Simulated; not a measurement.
## AlN (P6_3mc): Sb_N-Si_Al, q = +1

One charge state (+1) of a complex in AlN (P6_3mc), run in a cell of 72 host atoms with 1 N and 1 Al taken out and 1 Sb and 1 Si put in.

Main program and level: unnamed code; plane-wave PAW DFT, r2SCAN; relaxation and single points of a defect supercell at fixed charge in a uniform background.

## Step 1: The structure

The cell holds 72 atoms: 35 Al, 35 N, 1 Sb and 1 Si. Its edges and angles: a = 9.320 Å, b = 9.320 Å, c = 9.956 Å, α = 90.0°, β = 90.0°, γ = 120.0°. It derives from AlN (space group P6_3mc). Nearest the centre at fractional (0.667, 0.500, 0.470): Sb35 at 0.94 Å, Si58 at 0.94 Å, Al33 at 2.37 Å, N64 at 2.37 Å, Al26 at 2.39 Å, N67 at 2.39 Å, N59 at 2.39 Å, Al34 at 2.39 Å. The cell carries charge +1.

As a file:

```xyz
72
Lattice="9.3196 0.0000 0.0000 -4.6598 8.0710 0.0000 0.0000 0.0000 9.9565" Properties=species:S:1:pos:R:3 pbc="T T T"
Al    1.5533    0.8968    2.4852
Al    0.0000    1.7936    4.9743
N     1.5533    0.8968    4.3848
N     0.0000    1.7936    1.8957
Al    1.5533    0.8968    7.4634
Al    0.0000    1.7936    9.9525
N     1.5533    0.8968    9.3631
N     0.0000    1.7936    6.8739
Al    0.0000    3.5871    2.4852
Al   -1.5533    4.4839    4.9743
N     0.0000    3.5871    4.3848
N    -1.5533    4.4839    1.8957
Al    0.0000    3.5871    7.4634
Al   -1.5533    4.4839    9.9525
N     0.0000    3.5871    9.3631
N    -1.5533    4.4839    6.8739
Al   -1.5533    6.2774    2.4852
Al   -3.1065    7.1742    4.9743
N    -1.5533    6.2774    4.3848
N    -3.1065    7.1742    1.8957
Al   -1.5533    6.2774    7.4634
Al   -3.1065    7.1742    9.9525
N    -1.5533    6.2774    9.3631
N    -3.1065    7.1742    6.8739
Al    4.6598    0.8968    2.4852
Al    3.1065    1.7936    4.9743
N     4.6598    0.8968    4.3848
N     3.1065    1.7936    1.8957
Al    4.6598    0.8968    7.4634
Al    3.1065    1.7936    9.9525
N     4.6598    0.8968    9.3631
N     3.1065    1.7936    6.8739
Al    3.1065    3.5871    2.4852
Al    1.5533    4.4839    4.9743
Sb    3.1065    3.5871    4.3848
N     1.5533    4.4839    1.8957
Al    3.1065    3.5871    7.4634
Al    1.5533    4.4839    9.9525
N     3.1065    3.5871    9.3631
N     1.5533    4.4839    6.8739
Al    1.5533    6.2774    2.4852
Al    0.0000    7.1742    4.9743
N     1.5533    6.2774    4.3848
N     0.0000    7.1742    1.8957
Al    1.5533    6.2774    7.4634
Al    0.0000    7.1742    9.9525
N     1.5533    6.2774    9.3631
N     0.0000    7.1742    6.8739
Al    7.7663    0.8968    2.4852
Al    6.2130    1.7936    4.9743
N     7.7663    0.8968    4.3848
N     6.2130    1.7936    1.8957
Al    7.7663    0.8968    7.4634
Al    6.2130    1.7936    9.9525
N     7.7663    0.8968    9.3631
N     6.2130    1.7936    6.8739
Al    6.2130    3.5871    2.4852
Si    4.6598    4.4839    4.9743
N     6.2130    3.5871    4.3848
N     4.6598    4.4839    1.8957
Al    6.2130    3.5871    7.4634
Al    4.6598    4.4839    9.9525
N     6.2130    3.5871    9.3631
N     4.6598    4.4839    6.8739
Al    4.6598    6.2774    2.4852
Al    3.1065    7.1742    4.9743
N     4.6598    6.2774    4.3848
N     3.1065    7.1742    1.8957
Al    4.6598    6.2774    7.4634
Al    3.1065    7.1742    9.9525
N     4.6598    6.2774    9.3631
N     3.1065    7.1742    6.8739
```

Screening for the image-charge correction: ε∞ = (4.49, 4.49, 4.72), ε0 = (8.15, 8.15, 9.65), computed on the host (DFPT, PBEsol, on the r2SCAN cell), and a cell off the functional's own equilibrium shifts the ionic part.

The cell's shortest repeat is 9.3 Å.

## Step 2: Geometry, r2SCAN

Random displacements of about 0.05 Å break the site symmetry at the start, so that the relaxation can reach a distorted minimum if there is one. Forces are taken at one point at (¼, ¼, ¼). The cell holds 1 electron fewer than the neutral one, with a uniform background that keeps it neutral on the whole.

File qp1.relax/input.yaml:

```yaml
crystal:
  lattice:
    - [3.10652185, 3.0e-08, 0.0]
    - [-1.55326095, 2.69032682, 0.0]
    - [0.0, 0.0, 4.97823886]
  atoms:
    - { symbol: Al, position: [0.66666667, 0.33333333, 0.49920333] }
    - { symbol: Al, position: [0.33333333, 0.66666667, 0.99920333] }
    - { symbol: "N", position: [0.66666667, 0.33333333, 0.88079667] }
    - { symbol: "N", position: [0.33333333, 0.66666667, 0.38079667] }
  supercell: [3, 3, 2]
  defects:
    - { substitution: { at: 34, symbol: Sb } }
    - { substitution: { at: 57, symbol: Si } }
total_charge: 1
basis:
  ecutwfc: 500
  xc_grid: 2
hamiltonian:
  xc: r2scan
  pseudopotentials: { kind: paw, paw: { folder: soft_1 } }
kpoints:
  mp_grid: { grid: [1, 1, 1], shift: [0.25, 0.25, 0.25] }
scf:
  occupations: { method: fixed }
  max_iter: 80
output:
  forces: true
  charged_corrections:
    epsilon: [4.49, 4.49, 4.72]
    static_epsilon: [8.15, 8.15, 9.65]
    defect_position: [0.666667, 0.5, 0.47]
relax:
  f_tol: 0.02
  max_steps: 80
  random_displacement: { amplitude: 0.05, seed: 5268 }
checkpoint:
  write: "../qp1.relax.run"
  compress: false
  write_wavefunctions: true
  write_every: 100000
```

The run is started by

```
$ dft run input.yaml --threads 4 --pin off --max-ram 7536MiB --backend cpu --events-out ev --progress --plain --runs-dir out
```

Numbers of over 12 decimals in the logs are rounded to 6 here.

Log:

```text
[... repeated set-up lines and file paths are left out, and long positions are rounded to six places ...]
Engine: dft, aarch64-unknown-linux-gnu
Pseudopotentials: kind: paw
Pseudopotential: Al, paw, valence charge 3, recommended cutoff 500 eV (meta_gga), soft_1/Al.paw
Pseudopotential: N, paw, valence charge 5, recommended cutoff 500 eV (meta_gga), soft_1/N.paw
Pseudopotential: Sb, paw, valence charge 15, recommended cutoff 500 eV (meta_gga), soft_1/Sb.paw
Pseudopotential: Si, paw, valence charge 4, recommended cutoff 500 eV (meta_gga), soft_1/Si.paw
Functional definition: r2SCAN
  parameter k0 = 0.174
  parameter k1 = 0.065
  parameter a1 = 4.9479
  exchange = r2scan_x(k0 = k0, k1 = k1, a1 = a1)
  correlation = r2scan_c
Crystal: 72 atoms, lattice volume = 748.907 Å³
Basis set: ecut = 500 eV, 18913 PW (Γ), exchange–correlation on 144×144×150 points (8 copies of the dense FFT grid, shifted against one another)
Bands: 221, of which v1, the nominal top of the filled ones, is band 149 counted from 1 (148 counted from 0)
Symmetry: 1 space group operations
k-points: 1
Non-local potential: Al, projectors of the file, l = 0: 2, l = 1: 2, l = 2: 1
Non-local potential: N, projectors of the file, l = 0: 2, l = 1: 2, l = 2: 1
Non-local potential: Sb, projectors of the file, l = 0: 2, l = 1: 2, l = 2: 2, l = 3: 1
Non-local potential: Si, projectors of the file, l = 0: 2, l = 1: 2, l = 2: 1
PAW form: soft (Blöchl's): semilocal exchange-correlation on the pseudo side does not see the compensation charge
PAW frozen core: Al, regenerated for the run's functional (the file was generated under x = pbe(κ = 0.804, μ = 0.219515), c = pbe(β = 0.066725))
PAW frozen core: N, regenerated for the run's functional (the file was generated under x = pbe(κ = 0.804, μ = 0.219515), c = pbe(β = 0.066725))
PAW frozen core: Sb, regenerated for the run's functional (the file was generated under x = pbe(κ = 0.804, μ = 0.219515), c = pbe(β = 0.066725))
PAW frozen core: Si, regenerated for the run's functional (the file was generated under x = pbe(κ = 0.804, μ = 0.219515), c = pbe(β = 0.066725))
PAW one-centre angular grid: Al, 302 points (default); XC on 160 Gauss nodes
PAW one-centre angular grid: N, 302 points (default); XC on 160 Gauss nodes
PAW one-centre angular grid: Sb, 590 points (default); XC on 160 Gauss nodes
PAW one-centre angular grid: Si, 302 points (default); XC on 160 Gauss nodes
Initial density: superposition of atomic densities (chi_scale 0.1, normalization cell, long waves kept (reshape's long-wave potential 0.45 eV rms))
Initial wavefunctions: pseudopotential atomic-orbital guess
Functional: x = r2scan, c = r2scan; τ floored in thin density (d = 2e-4 eV/Å³)
SCF iter   1: F=—  HF=-39660.387122 eV  |F-HF|=—  |Δ(HF+E_count)|=         —  Δρ=1.34e-1  dr2=1.69e2  dr2_τ=1.88e1  ethr=3.10e-3  ⟨swp⟩=5.0  Hψ=758  notcnv=0  defer=69
preconditioner: auto → Resta (q_TF=auto, 2.340 Å⁻¹)  ε∞=3.3  [insulator: Δε(μ)=5.412 eV  Ē_g=15.126 eV  n_scr=162 (ndim 8)  ℏωp=23.0 eV  f_vac=0.000  ε∞_Penn≈3.3]
SCF iter   2: F=—  HF=-39619.175709 eV  |F-HF|=—  |Δ(HF+E_count)|=    4.12e1  Δρ=4.75e-2  dr2=1.40e1  dr2_τ=3.59e0  ethr=3.10e-3  ⟨swp⟩=4.0  Hψ=388  notcnv=0  defer=70
SCF iter   3: F=—  HF=-39622.210891 eV  |F-HF|=—  |Δ(HF+E_count)|=    3.04e0  Δρ=2.37e-2  dr2=3.03e0  dr2_τ=1.57e-1  ethr=3.10e-3  ⟨swp⟩=4.0  Hψ=356  notcnv=0  defer=69
SCF iter   4: F=—  HF=-39622.431685 eV  |F-HF|=—  |Δ(HF+E_count)|=   2.21e-1  Δρ=2.63e-3  dr2=3.45e-2  dr2_τ=5.18e-3  ethr=1.02e-3  ⟨swp⟩=4.0  Hψ=382  notcnv=0  defer=70
SCF iter   5: F=—  HF=-39622.436765 eV  |F-HF|=—  |Δ(HF+E_count)|=   5.08e-3  Δρ=9.23e-4  dr2=5.89e-3  dr2_τ=8.32e-4  ethr=1.16e-5  ⟨swp⟩=3.0  Hψ=308  notcnv=0  defer=70
SCF iter   6: F=—  HF=-39622.435810 eV  |F-HF|=—  |Δ(HF+E_count)|=   9.55e-4  Δρ=3.05e-4  dr2=6.51e-4  dr2_τ=8.79e-5  ethr=1.98e-6  ⟨swp⟩=2.0  Hψ=372  notcnv=0  defer=70
SCF iter   7: F=—  HF=-39622.435861 eV  |F-HF|=—  |Δ(HF+E_count)|=   5.10e-5  Δρ=7.25e-5  dr2=3.60e-5  dr2_τ=4.04e-6  ethr=2.19e-7  ⟨swp⟩=2.0  Hψ=306  notcnv=0  defer=70
SCF iter   8: F=-39622.435864 eV  HF=-39622.435865 eV  |F-HF|=1.25e-7  |Δ(HF+E_count)|=   3.42e-6  Δρ=1.90e-5  dr2=1.97e-6  dr2_τ=2.62e-7  ethr=3.36e-9  ⟨swp⟩=4.0  Hψ=667  notcnv=0
SCF 1 converged in 8 iterations: F = -39622.435864 eV  dr2 = 1.97e-6
  greatest PAW one-centre occupation: 0.996 electrons in one spin orbital (limit 2), on the Sb atom at site 34 (counted from 0), in its partial waves of l = 2
relax step   1: F+E_penalty+E_count = -39622.43586441 eV  Δ(F+E_penalty+E_count) = +0.000e0 eV  max|allowed force component| = 2.135e1 eV/Å  Δτ_max = 0.0000 Å  (8 SCF iters, dr2 threshold 1.00e-5 eV, accepted)
[... the SCF cycles and remarks between the steps are left out from here to the last step ...]
relax step   2: F+E_penalty+E_count = -39633.39756007 eV  Δ(F+E_penalty+E_count) = -1.096e1 eV  max|allowed force component| = 8.503e0 eV/Å  Δτ_max = 0.1949 Å  (5 SCF iters, dr2 threshold 1.00e-4 eV, accepted)
relax step   3: F+E_penalty+E_count = -39638.18500108 eV  Δ(F+E_penalty+E_count) = -4.787e0 eV  max|allowed force component| = 2.978e0 eV/Å  Δτ_max = 0.2000 Å  (6 SCF iters, dr2 threshold 1.00e-4 eV, accepted)
relax step   4: F+E_penalty+E_count = -39639.01090092 eV  Δ(F+E_penalty+E_count) = -8.259e-1 eV  max|allowed force component| = 5.594e-1 eV/Å  Δτ_max = 0.2000 Å  (6 SCF iters, dr2 threshold 1.00e-4 eV, accepted)
relax step   5: F+E_penalty+E_count = -39638.98881106 eV  Δ(F+E_penalty+E_count) = +2.209e-2 eV  max|allowed force component| = 5.623e-1 eV/Å  Δτ_max = 0.1317 Å  (5 SCF iters, dr2 threshold 1.96e-5 eV, rejected (line search))
relax step   6: F+E_penalty+E_count = -39639.03235584 eV  Δ(F+E_penalty+E_count) = -2.145e-2 eV  max|allowed force component| = 5.360e-1 eV/Å  Δτ_max = 0.0632 Å  (8 SCF iters, accepted)
relax step   7: F+E_penalty+E_count = -39639.05691701 eV  Δ(F+E_penalty+E_count) = -2.456e-2 eV  max|allowed force component| = 1.037e-1 eV/Å  Δτ_max = 0.0405 Å  (5 SCF iters, dr2 threshold 1.80e-5 eV, accepted)
relax step   8: F+E_penalty+E_count = -39639.05823932 eV  Δ(F+E_penalty+E_count) = -1.322e-3 eV  max|allowed force component| = 5.359e-2 eV/Å  Δτ_max = 0.0123 Å  (5 SCF iters, dr2 threshold 6.73e-7 eV, accepted)
SCF iter   1: F=—  HF=-39639.059289 eV  |F-HF|=—  |Δ(HF+E_count)|=         —  Δρ=1.95e-4  dr2=3.60e-4  dr2_τ=1.19e-3  ethr=1.36e-6  ⟨swp⟩=4.0  Hψ=426  notcnv=0  defer=70
SCF iter   2: F=—  HF=-39639.059203 eV  |F-HF|=—  |Δ(HF+E_count)|=   8.61e-5  Δρ=1.10e-4  dr2=1.05e-4  dr2_τ=1.49e-6  ethr=1.21e-7  ⟨swp⟩=2.0  Hψ=338  notcnv=0  defer=64
SCF iter   3: F=—  HF=-39639.059162 eV  |F-HF|=—  |Δ(HF+E_count)|=   4.07e-5  Δρ=2.49e-5  dr2=3.39e-6  dr2_τ=7.40e-7  ethr=3.53e-8  ⟨swp⟩=2.0  Hψ=294  notcnv=0  defer=64
SCF iter   4: F=—  HF=-39639.058684 eV  |F-HF|=—  |Δ(HF+E_count)|=   4.79e-4  Δρ=9.46e-6  dr2=4.37e-7  dr2_τ=5.83e-8  ethr=1.14e-9  ⟨swp⟩=2.0  Hψ=301  notcnv=0  defer=64
SCF iter   5: F=-39639.058684 eV  HF=-39639.058684 eV  |F-HF|=2.52e-9  |Δ(HF+E_count)|=   1.68e-7  Δρ=2.68e-6  dr2=4.90e-8  dr2_τ=5.94e-9  ethr=3.36e-11  ⟨swp⟩=4.0  Hψ=667  notcnv=0
SCF 9 converged in 5 iterations: F = -39639.058684 eV  dr2 = 4.90e-8
relax step   9: F+E_penalty+E_count = -39639.05868405 eV  Δ(F+E_penalty+E_count) = -4.447e-4 eV  max|allowed force component| = 7.726e-3 eV/Å  Δτ_max = 0.0031 Å  (5 SCF iters, accepted)
NSCF: frozen V_eff on 1 k-points
the band table was solved once a step of the walk had ended and its energy, with any forces and stress, was formed, with the checks that follow a solve (1202 applications of the Hamiltonian). They found nothing against the state; [...]
iter 1 solved again at ethr=1.64e-11 eV; its pass at ethr=3.10e-3 eV (dr2=4.90e-8 eV) is discarded
SCF iter   1: F=—  HF=-39639.058684 eV  |F-HF|=—  |Δ(HF+E_count)|=         —  Δρ=2.68e-6  dr2=4.90e-8  dr2_τ=5.93e-9  ethr=1.64e-11  ⟨swp⟩=1.0  Hψ=617  notcnv=0
SCF iter   2: F=-39639.058684 eV  HF=-39639.058684 eV  |F-HF|=5.94e-9  |Δ(HF+E_count)|=   2.73e-9  Δρ=1.45e-6  dr2=1.35e-8  dr2_τ=7.22e-10  ethr=1.64e-11  ⟨swp⟩=3.0  Hψ=523  notcnv=0
SCF 10 converged in 2 iterations: F = -39639.058684 eV  dr2 = 1.35e-8
NSCF: frozen V_eff on 1 k-points
the band table was solved once a step of the walk had ended and its energy, with any forces and stress, was formed, with the checks that follow a solve (805 applications of the Hamiltonian). They found nothing against the state; [...]
SCF converged after 2 iterations
Free energy (F): -39639.058684 eV
Harris-Foulkes:  -39639.058684 eV  (|F-HF|=5.94e-9)
Internal energy: -39639.058684 eV  (E = F + TS)
E sigma→0 (E₀):  -39639.058684 eV
Fermi energy:    8.749719 eV
--- Per-component energies (eV) ---
  E_band       = 337.225310
  E_kinetic    = 5751.620441
  E_local      = -9102.586545  (includes V_loc(G=0)·N_el)
  E_nonlocal   = 1945.501159
  E_hartree    = 3517.522382
  E_xc         = -3517.663510
  E_vxc        = -4277.435918  (∫ρ·V_xc dr)
  E_paw        = -26266.037749  (= ΣΔE_a)
  E_vpaw       = -1242.690815  (= ΣTr[D̂ρ^β])
  E_aug_tail   = 0.000341  (compensation charges beyond the density's cutoff)
  E_vtau       = 227.771715  (kinetic-family band-sum trace: ∫τ·v_τ [+ j·A + Jᵃ·Aᵃ] dr)
  E_ewald      = -11964.706275
  E_core_change = -2.708928  (= ΣΔE_core)
  E_smearing   = -0.000000  (= −TS)
  E_closure    = 0.000000  (closes the sum)
  E_deformation_potential = 17.703652  (in the stress; not in F)
  Σ components = -39639.058684   (vs F -39639.058684, Δ=0.00e0)
--- Forces (eV/Å), atoms counted from 1 ---
  atom   1  Al     0.00461741     0.00119760     0.00011467
  atom   2  Al    -0.00073299    -0.00029986    -0.00086613
  [... 23 atoms left out ...]
  atom  26  Al     0.00136662    -0.00052839    -0.00363611
  [... 6 atoms left out ...]
  atom  33  Al     0.00578227     0.00021653     0.00123863
  atom  34  Al    -0.00110578     0.00055676    -0.00222625
  atom  35  Sb     0.00271715     0.00018130    -0.00347960
  [... 1 atom left out ...]
  atom  37  Al     0.00119084    -0.00082399     0.00091435
  [... 20 atoms left out ...]
  atom  58  Si    -0.00176392    -0.00171097    -0.00565933
  atom  59  N     -0.00240319    -0.00058190     0.00185798
  atom  60  N     -0.00269669     0.00011167     0.00217011
  [... 3 atoms left out ...]
  atom  64  N     -0.00520276    -0.00073376     0.00313426
  [... 2 atoms left out ...]
  atom  67  N      0.00056223    -0.00448510     0.00249198
  [... 5 atoms left out ...]
  max |Σ_I F_I| component: 1.12e-2 eV/Å
--- Charged-cell corrections in eV (Makov–Payne, q = +1.000 e, ε = [8.150, 8.150, 9.650]) ---
  F (periodic)     = -39639.058684  (uncorrected; the corrections below are reported, never added to it)
  E_corr1          = +0.262777  (monopole, q²α_M/2ε̄L, of the cell on which ε is isotropic)
  F Makov-Payne    = -39638.795907  (F + E_corr1; no measured alignment; for a localised charge, not one spread in a band: unchecked)
  no potential alignment in this run, which stands beside a crystal: run the host's input off dft write-host-input, and read the two finished runs by dft place-levels (neither reads a slab, a wire or a sheet, whose cell leaves a vacuum)
--- Band table (eV) ---
  k-point 0: bands = ["-18.7179", "-18.6492", "-18.6444", "-18.5859", [... 213 left out ...] "18.1889", "18.2908", "18.3858", "18.5250"]
--- Relaxed structure (9 steps of the walk, 8 accepted, 0 SCFs on fresh bases) ---
  F+E_penalty+E_count = -39639.05868405 eV   max|allowed force component| = 7.726e-3 eV/Å
  atoms:
    - { symbol: Al, position: [0.224419, 0.110833, 0.248462] }
    - { symbol: Al, position: [0.112368, 0.222497, 0.499868] }
    [... 23 atoms left out ...]
    - { symbol: Al, position: [0.421389, 0.175067, 0.519177] }
    [... 6 atoms left out ...]
    - { symbol: Al, position: [0.555128, 0.443631, 0.182058] }
    - { symbol: Al, position: [0.421927, 0.578429, 0.518938] }
    - { symbol: Sb, position: [0.549532, 0.440514, 0.423814] }
    [... 1 atom left out ...]
    - { symbol: Al, position: [0.554826, 0.443575, 0.744356] }
    [... 20 atoms left out ...]
    - { symbol: Si, position: [0.810616, 0.571750, 0.513069] }
    - { symbol: N, position: [0.894056, 0.454270, 0.445389] }
    - { symbol: N, position: [0.788078, 0.560101, 0.175056] }
    [... 3 atoms left out ...]
    - { symbol: N, position: [0.790161, 0.561249, 0.690686] }
    [... 2 atoms left out ...]
    - { symbol: N, position: [0.893315, 0.772895, 0.445093] }
    [... 5 atoms left out ...]
```

Run time: 2.1 min. Hardware: 4 threads of Arm Neoverse V1, shared host; peak memory 1.7 GiB; 8.1 min of CPU time.

The steps of the relaxation:

```
step  energy less that of the first step (eV)  largest force component (eV/Å)
   1                                   0.0000                         21.3500
   2                                 -10.9617                          8.5032
   3                                 -15.7491                          2.9775
   4                                 -16.5750                          0.5594
   5                                 -16.5529                          0.5623
   6                                 -16.5965                          0.5360
   7                                 -16.6211                          0.1037
   8                                 -16.6224                          0.0536
   9                                 -16.6228                          0.0077
```

Relaxation step 5 was tried and not accepted.

The atoms that moved most (Å, from the sites as typed, ahead of the random displacement, the mean shift of all atoms taken out):

```
atom      dx      dy      dz  length
Al33  -0.006  -0.006  -0.670   0.670
Al26  -0.001  -0.380   0.197   0.428
Al34  -0.322   0.186   0.195   0.420
Si58   0.225   0.132   0.136   0.294
 N28  -0.001  -0.090  -0.164   0.187
 N36  -0.072   0.038  -0.162   0.181
Sb35  -0.044  -0.031  -0.163   0.171
 N60   0.069   0.038  -0.150   0.170
```

The largest force component ends at 0.0077 eV/Å, within the tolerance of 0.02 eV/Å. The energy fell by 16.62 eV, counted from the randomly displaced start.

The atoms nearest to the centre after the run:

```
atom  distance (Å)
Sb35         1.051
Si58         1.238
 N67         2.371
 N59         2.374
 N64         2.413
Al34         2.764
Al26         2.777
Al37         2.877
```

(Continued in part 2 of 2.)

[Logs are printed without paths, hosts, clocks, repeated set-up lines and the standing remarks that a program may print on its own settings, such as how far it seeks lower states.]

[Hosts, paths, dates, database ids (printed as entryN), source tags and the programs' standing remarks are cut or masked in the printed files.]

[A defect's name tells the site on which it was built; relaxed atoms can leave that site.]

[For some hosts the program warned that the k-mesh of the response run may be too coarse for force constants and the static dielectric constant; such warnings are not shown here.]
